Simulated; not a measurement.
Computed results, one entry a study.

## CrFeCoNi: which magnetic order is lowest

Symmetry: Pm, No. 6, monoclinic system. Conventional cell: a = 4.370 Å, b = 4.013 Å, c = 5.040 Å, α = 90.00°, β = 90.37°, γ = 90.00°. Nearest to Cr lie 4 Fe at 2.47 to 2.56 Å and 4 Co at 2.48 to 2.49 Å and 4 Ni at 2.51 to 2.53 Å. Nearest to Cr lie 4 Ni at 2.48 Å and 4 Fe at 2.48 to 2.58 Å and 4 Co at 2.48 to 2.56 Å. Nearest to Fe lie 4 Cr at 2.47 to 2.58 Å and 2 Ni at 2.49 Å and 2 Fe at 2.50 Å and 4 Co at 2.51 to 2.53 Å. Nearest to Fe lie 2 Co at 2.47 Å and 4 Cr at 2.48 to 2.56 Å and 2 Fe at 2.50 Å and 4 Ni at 2.51 to 2.53 Å. Nearest to Co lie 2 Ni at 2.46 Å and 4 Fe at 2.47 to 2.53 Å and 4 Cr at 2.48 to 2.56 Å and 2 Co at 2.50 to 2.54 Å. Co has 4 Ni at 2.47 Å and 4 Cr at 2.49 to 2.51 Å and 2 Co at 2.50 to 2.54 Å and 2 Fe at 2.51 to 2.53 Å nearest. Farther neighbours are not listed.

| Property | Result |
| --- | --- |
| method | PBEsol; plane-wave spin-polarised DFT, collinear, default PAW files, self-consistent single point (and 1 further level or step) |
| program | unnamed code |
| settings of one run | cutoff 420 eV, 8×10×8 k-mesh, Fermi-Dirac occupations, smearing width 0.05 eV, start orbitals atoms, PAW set soft 2 |
| cost | 5 runs, 54 min in all on 4 threads of Intel Xeon Platinum 8259CL at 2.50GHz (Skylake/Cascade Lake), shared host (the runs of this entry) |
| notes | The run is spin-polarised, with a total moment of -2.45 μB a cell. The program’s warnings: seeded moment not kept. Functional: PBEsol. Moments collapse or turn in other orders of this system. The cell is a computed entry of a database, at its computed volume; whether it is the phase that this substance takes at low temperature was not checked, so the results belong to this structure alone. |
| lowest state found | ferrimagnetic (initial antiferro +−−++−+−) |
| largest site moment in that state | 1.79 μB |
| net moment a cell in that state | -2.45 μB |

Of the runs that finished, the ferrimagnetic state from the start «antiferro +−−++−+−» lies lowest, with moments up to 1.79 μB. Not in the ranking, since the run did not finish: «antiferro q=(0,1/2,0) +−+−+−+−+−+−+−+−» and «antiferro q=(1/2,0,0) +−−++−−+−++−−+−+».

[Hosts, paths, dates, database ids (printed as entryN), source tags and the programs' standing remarks are cut or masked in the printed files.]

[Where a cell is said to come from a database of computed structures, the database is the Materials Project.]
